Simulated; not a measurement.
# Collinear magnetic orders of hypothetical Eu2Te3, part 2 of 2

Aim: find out whether hypothetical Eu2Te3 carries moments, and which collinear order costs least.

Plane-wave spin-polarised DFT; first run at PBE with U = 6 eV on Eu f; each input names its own settings.

So far, largest site moment (μB): step 4 (run 1 (ferro ++)) 6.90.

In doubt: couplings from runs with rigid moments are approximate, which bears on exchange couplings and what follows from them.

## 5. Run 2 (antiferro +−)

Level of this step: PBE with U = 6 eV on Eu f; plane-wave spin-polarised DFT, collinear, default PAW files, self-consistent single point.

Now an order with opposed moments, at the same cutoff and smearing.

Contents of input.yaml:

```yaml
crystal:
  lattice:
    - [5.66152479, 0.0, 0.0]
    - [-2.8307624, 4.90302429, 0.0]
    - [0.0, 0.0, 6.65353807]
  atoms:
    - { symbol: Eu, position: [0.66666667, 0.33333333, 0.78841063], spin: 7.0 }
    - { symbol: Eu, position: [0.33333333, 0.66666667, 0.21158937], spin: -7.0 }
    - { symbol: Te, position: [0.0, 0.0, 0.0] }
    - { symbol: Te, position: [0.66666667, 0.33333333, 0.29477589] }
    - { symbol: Te, position: [0.33333333, 0.66666667, 0.70522411] }
magnetization:
  spin_polarized: true
kpoints:
  mp_grid: { grid: [6, 6, 6] }
hamiltonian:
  xc: pbe
  hubbard: { sites: [{ species: Eu, l: f, u_eff: 6.0 }] }
scf:
  occupations: { method: fermi_dirac, width: 0.1 }
checkpoint:
  write: ground.run
  compress: false
  write_wavefunctions: false
  write_every: 100000
```

Command:

```bash
dft run input.yaml --threads 2 --pin off --max-ram 5120MiB --backend cpu --events-out ev --progress --plain --runs-dir out
```

Numbers of over 12 decimals in the logs are rounded to 6 here.

The log of the run:

```text
[...]
Crystal: 5 atoms, lattice volume = 184.693 Å³
Basis set: ecut = 420 eV, 3623 PW (Γ)
Bands: 58, of which v1, the nominal top of the filled ones, is band 41 counted from 1 (40 counted from 0)
Symmetry: 6 space group operations
[...]
k-points: 34 of 216 (time reversal used)
[...]
Starting magnetic order: antiferromagnet; an inversion exchanges its spin sublattices: spin-degenerate at every k-point
[...]
SCF iter   1: F=—  HF=-38473.926709 eV  |F-HF|=—  |Δ(HF+E_count)|=         —  Δρ=3.34e-2 (↑3.34e-2 ↓3.34e-2)  dr2=3.40e0  dr2_m=1.02e0  M=0.000 μB ∫|m|=13.948 μB  β_m=0.30  ethr=3.10e-3  ⟨swp⟩=5.4  Hψ=14956  notcnv=0  defer=26
[...]
SCF iter   9: F=-38477.960730 eV  HF=-38477.960730 eV  |F-HF|=2.61e-8  |Δ(HF+E_count)|=   2.18e-8  Δρ=1.87e-6 (↑9.47e-7 ↓1.87e-6)  dr2=3.22e-8  dr2_m=1.01e-9  M=0.000 μB ∫|m|=14.237 μB  ethr=1.22e-10  ⟨swp⟩=3.0  Hψ=7761  notcnv=0
SCF 1 converged in 9 iterations: F = -38477.960730 eV  dr2 = 3.22e-8
[...]
SCF converged after 18 iterations (9 of them in the search for the orbital order of the open f shells)
Magnetization: 0.0000 μB (41.0000 up, 41.0000 down)
Absolute magnetization: 14.2397 μB (∫|ρ↑−ρ↓|, with the PAW one-centre terms)
[...]
Per-site moments (μB) at R_I (Å): [(6.915456, 1.354822), (-6.915460, 1.354822), (1.5569296982657236e-5, 1.468073), (0.016891, 1.354822), (-0.016876, 1.354822)]
Free energy (F): -38477.960730 eV
[...]
Internal energy: -38477.779182 eV  (E = F + TS)
E sigma→0 (E₀):  -38477.869956 eV
Entropy (-TS):   -0.181548 eV (-36.310 meV/atom)
Fermi energy:    7.971004 eV
[...]
Occupation matrices written to <dir>
```

The job ended after 80 s (2 threads of Arm Neoverse V2, shared host; peak memory 0.94 GiB; 2.6 min of CPU time).

Site moment by atom:

```csv
atom,site moment (μB)
Eu1,6.92
Eu2,-6.92
Te3,0.00
Te4,0.02
Te5,-0.02
```

The run ends antiferromagnetic, with moments up to 6.92 μB, 0.411 meV an atom below the first run in free energy.

## 6. Order 3, typed as antiferro q=(0,0,1/2) +−−+

Wavevectors q are in fractions of the reciprocal vectors of the first cell as typed.

This order needs a doubled cell of 10 atoms.

input.yaml, the sections that differ from step 5:

```yaml
crystal:
  lattice:
    - [5.66152479, 0.0, 0.0]
    - [-2.8307624, 4.90302429, 0.0]
    - [0.0, 0.0, 13.30707614]
  atoms:
    - { symbol: Eu, position: [0.66666667, 0.33333333, 0.394205315], spin: 7.0 }
    - { symbol: Eu, position: [0.66666667, 0.33333333, 0.894205315], spin: -7.0 }
    - { symbol: Eu, position: [0.33333333, 0.66666667, 0.105794685], spin: -7.0 }
    - { symbol: Eu, position: [0.33333333, 0.66666667, 0.605794685], spin: 7.0 }
    - { symbol: Te, position: [0.0, 0.0, 0.0] }
    - { symbol: Te, position: [0.0, 0.0, 0.5] }
    - { symbol: Te, position: [0.66666667, 0.33333333, 0.147387945] }
    - { symbol: Te, position: [0.66666667, 0.33333333, 0.647387945] }
    - { symbol: Te, position: [0.33333333, 0.66666667, 0.352612055] }
    - { symbol: Te, position: [0.33333333, 0.66666667, 0.852612055] }
kpoints:
  mp_grid: { grid: [6, 6, 3] }
# magnetization, hamiltonian, scf, checkpoint: as in step 5
```

The log of the run:

```text
[...]
Crystal: 10 atoms, lattice volume = 369.386 Å³
Basis set: ecut = 420 eV, 7209 PW (Γ)
Bands: 116, of which v1, the nominal top of the filled ones, is band 82 counted from 1 (81 counted from 0)
Symmetry: 12 space group operations
[...]
k-points: 17 of 108
[...]
Free energy (F): -76955.929126 eV
[...]
Internal energy: -76955.561252 eV  (E = F + TS)
E sigma→0 (E₀):  -76955.745189 eV
Entropy (-TS):   -0.367874 eV (-36.787 meV/atom)
Fermi energy:    7.969565 eV
[...]
Occupation matrices written to <dir>
[key lines of the parts left out:]
SCF converged after 19 iterations (10 of them in the search for the orbital order of the open f shells)
Magnetization: 0.0001 μB (82.0000 up, 82.0000 down)
```

Elapsed: 2.6 min, on 2 threads; peak memory 1.6 GiB.

Site moment by atom:

| atom | site moment (μB) |
| --- | --- |
| Eu1 | 6.92 |
| Eu2 | -6.92 |
| Eu3 | -6.92 |
| Eu4 | 6.92 |
| Te5 | 0.11 |
| Te6 | -0.11 |
| Te7 | 0.05 |
| Te8 | -0.05 |
| Te9 | -0.05 |
| Te10 | 0.05 |

The run ends antiferromagnetic, with moments up to 6.92 μB, 1.18 meV an atom below the first run in free energy.

## 7. Run 4 (antiferro q=(0,1/2,0) +−+−)

The cell is doubled to 10 atoms to hold this order.

This run holds the same structure in another cell (b 5.662 → 11.323 Å, c 13.307 → 6.654 Å).

input.yaml, the sections that differ from step 6:

```yaml
crystal:
  lattice:
    - [5.66152479, 0.0, 0.0]
    - [-5.6615248, 9.80604858, 0.0]
    - [0.0, 0.0, 6.65353807]
  atoms:
    - { symbol: Eu, position: [0.66666667, 0.166666665, 0.78841063], spin: 7.0 }
    - { symbol: Eu, position: [0.66666667, 0.666666665, 0.78841063], spin: -7.0 }
    - { symbol: Eu, position: [0.33333333, 0.333333335, 0.21158937], spin: 7.0 }
    - { symbol: Eu, position: [0.33333333, 0.833333335, 0.21158937], spin: -7.0 }
    - { symbol: Te, position: [0.0, 0.0, 0.0] }
    - { symbol: Te, position: [0.0, 0.5, 0.0] }
    - { symbol: Te, position: [0.66666667, 0.166666665, 0.29477589] }
    - { symbol: Te, position: [0.66666667, 0.666666665, 0.29477589] }
    - { symbol: Te, position: [0.33333333, 0.333333335, 0.70522411] }
    - { symbol: Te, position: [0.33333333, 0.833333335, 0.70522411] }
kpoints:
  mp_grid: { grid: [6, 3, 6] }
# magnetization, hamiltonian, scf, checkpoint: as in step 6
```

The log of the run:

```text
Eu: projections on atomic orbitals take those of the free atom [Kr 4d10] 4f7 5s2 5p6 5d0 6s2, of charge +0.00 (hamiltonian.pseudopotentials.projection_atoms); the dataset's partial waves leave at most 1.0e-3 of an orbital's norm unspanned inside its sphere
Te: projections on atomic orbitals take those of the free atom [Kr] 4d10 5s2 5p4, of charge +0.00 (hamiltonian.pseudopotentials.projection_atoms); the dataset's partial waves leave at most 7.8e-6 of an orbital's norm unspanned inside its sphere
Engine: dft, aarch64-unknown-linux-gnu
Pseudopotentials: kind: paw
[...]
SCF iter   9: F=—  HF=-76955.922820 eV  |F-HF|=—  |Δ(HF+E_count)|=   1.74e-3  Δρ=2.49e-4 (↑1.10e-4 ↓2.49e-4)  dr2=3.77e-4  dr2_m=5.95e-5  M=0.001 μB ∫|m|=28.604 μB  β_m=0.79  ethr=1.13e-6  ⟨swp⟩=2.1  Hψ=17139  notcnv=0
SCF iter  10: F=—  HF=-76955.923593 eV  |F-HF|=—  |Δ(HF+E_count)|=   7.73e-4  Δρ=5.61e-5 (↑5.61e-5 ↓4.26e-5)  dr2=3.24e-5  dr2_m=1.61e-6  M=-0.000 μB ∫|m|=28.603 μB  β_m=0.90  ethr=2.30e-7  ⟨swp⟩=2.0  Hψ=15937  notcnv=0
Initial density: handed on by an earlier stage of this run
```

It took 4.3 min on 2 threads; peak memory 2.7 GiB.

Residual by cycle:

cycle, log10 residual and a bar from the least value:
```
        1        0.8 ##############################
        2        0.5 ############################
        3        0.1 ##########################
        4       -0.8 #####################
        5       -1.1 ###################
        6       -1.7 ################
        7       -2.4 ############
        8       -2.7 ##########
        9       -3.4 ######
       10       -4.5
```

The run was cut off at its time limit.

After 10 cycles the residual stands at 3.2e-5.

## 8. Energies of the orders

Lowest of the starts tried; no proof of the ground state. Ranking, by row:

```
               typed order        final state  order kept  energy over the lowest (meV an atom)  energy (meV a magnetic atom)  largest moment (μB)  net moment (μB a cell)  atoms
antiferro q=(0,0,1/2) +--+  antiferromagnetic         yes                                     0                             0                6.916                       0     10
              antiferro +-  antiferromagnetic         yes                                 0.767                         1.917                6.915                       0      5
                  ferro ++      ferromagnetic         yes                                 1.178                         2.944                6.904                   13.68      5
```

## 9. Against a Heisenberg model

Couplings from a run on the lowest state (rigid moments), for some of the shells:

```
 pair  distance (Å)  mean J (meV)  range within the shell (meV)
Eu–Eu          4.31         0.394                             0
Eu–Eu          5.04        -0.129                             0
Eu–Eu          5.66       -0.0143                             0
Eu–Eu          6.65        -0.461                             0
Eu–Eu          7.12        -0.262                             0
Eu–Eu          7.58       -0.0104                             0
Eu–Eu          8.74       -0.0106                             0
Eu–Eu          9.09       -0.0756                             0
```

With E = −Σ J e·e over ordered pairs, summed pair by pair out to 11.51 Å, the orders cost (meV a magnetic atom):

```csv
typed order,self-consistent,from the couplings
"antiferro q=(0,0,1/2) +--+",0.0,0.0
antiferro +-,1.9,2.0
ferro ++,2.9,3.1
```

## 10. Outcome

| Quantity | Value |
| --- | --- |
| lowest state found | antiferromagnetic (typed antiferro q=(0,0,1/2) +−−+) |
| largest site moment in that state | 6.92 μB |
| net moment a cell in that state | 0 μB |
| next state | antiferromagnetic, 1.92 meV a magnetic atom higher |

In words: Of the runs that finished, the antiferromagnetic state from the start «antiferro q=(0,0,1/2) +−−+» lies lowest, with moments up to 6.92 μB, 1.9 meV a magnetic atom below the next, another antiferromagnetic state. The two lowest states lie so close that the mesh, the functional or spin–orbit coupling could swap them. The moments on Eu change by no more than 1 % between the orders, so they keep their size. A coupling run on the lowest state with moments reads a negative rotation (-3.4 meV a cell at q = (0.00, 0.33, 0.00) of its cell, a point of a coarse mesh), so another order, collinear or not, may lie lower; for orders in the ranking the self-consistent energies outweigh this reading. The couplings rank the orders as the self-consistent runs do; the largest miss is 0.177 meV, on an order at 2.94 meV. Not in the ranking, since the run did not finish: «antiferro q=(0,1/2,0) +−+−». These are free energies at a smearing of 0.1 eV. Over both relaxations the volume changed by +98.7 %. The shortest Eu–Eu distance went from 3.97 to 4.31 Å.

**Limits.** Only free energies at a smearing of 0.1 eV are compared; with states at the Fermi level the differences shift at zero width. Only the starts of this study were tried, which is no proof of the ground state: further patterns and wavevectors are not in the ranking. The 4f shell is half filled, so it carries no orbital moment to first order.

[Logs and program files are shortened in this print: banners, set-up blocks, solver, clock and traceback lines can be left out without a mark of their own.]

[Logs are printed without paths, hosts, clocks, repeated set-up lines and the standing remarks that a program may print on its own settings, such as how far it seeks lower states.]

[Hosts, paths, dates, database ids (printed as entryN), source tags and the programs' standing remarks are cut or masked in the printed files.]

[Where a cell is said to come from a database of computed structures, the database is the Materials Project.]
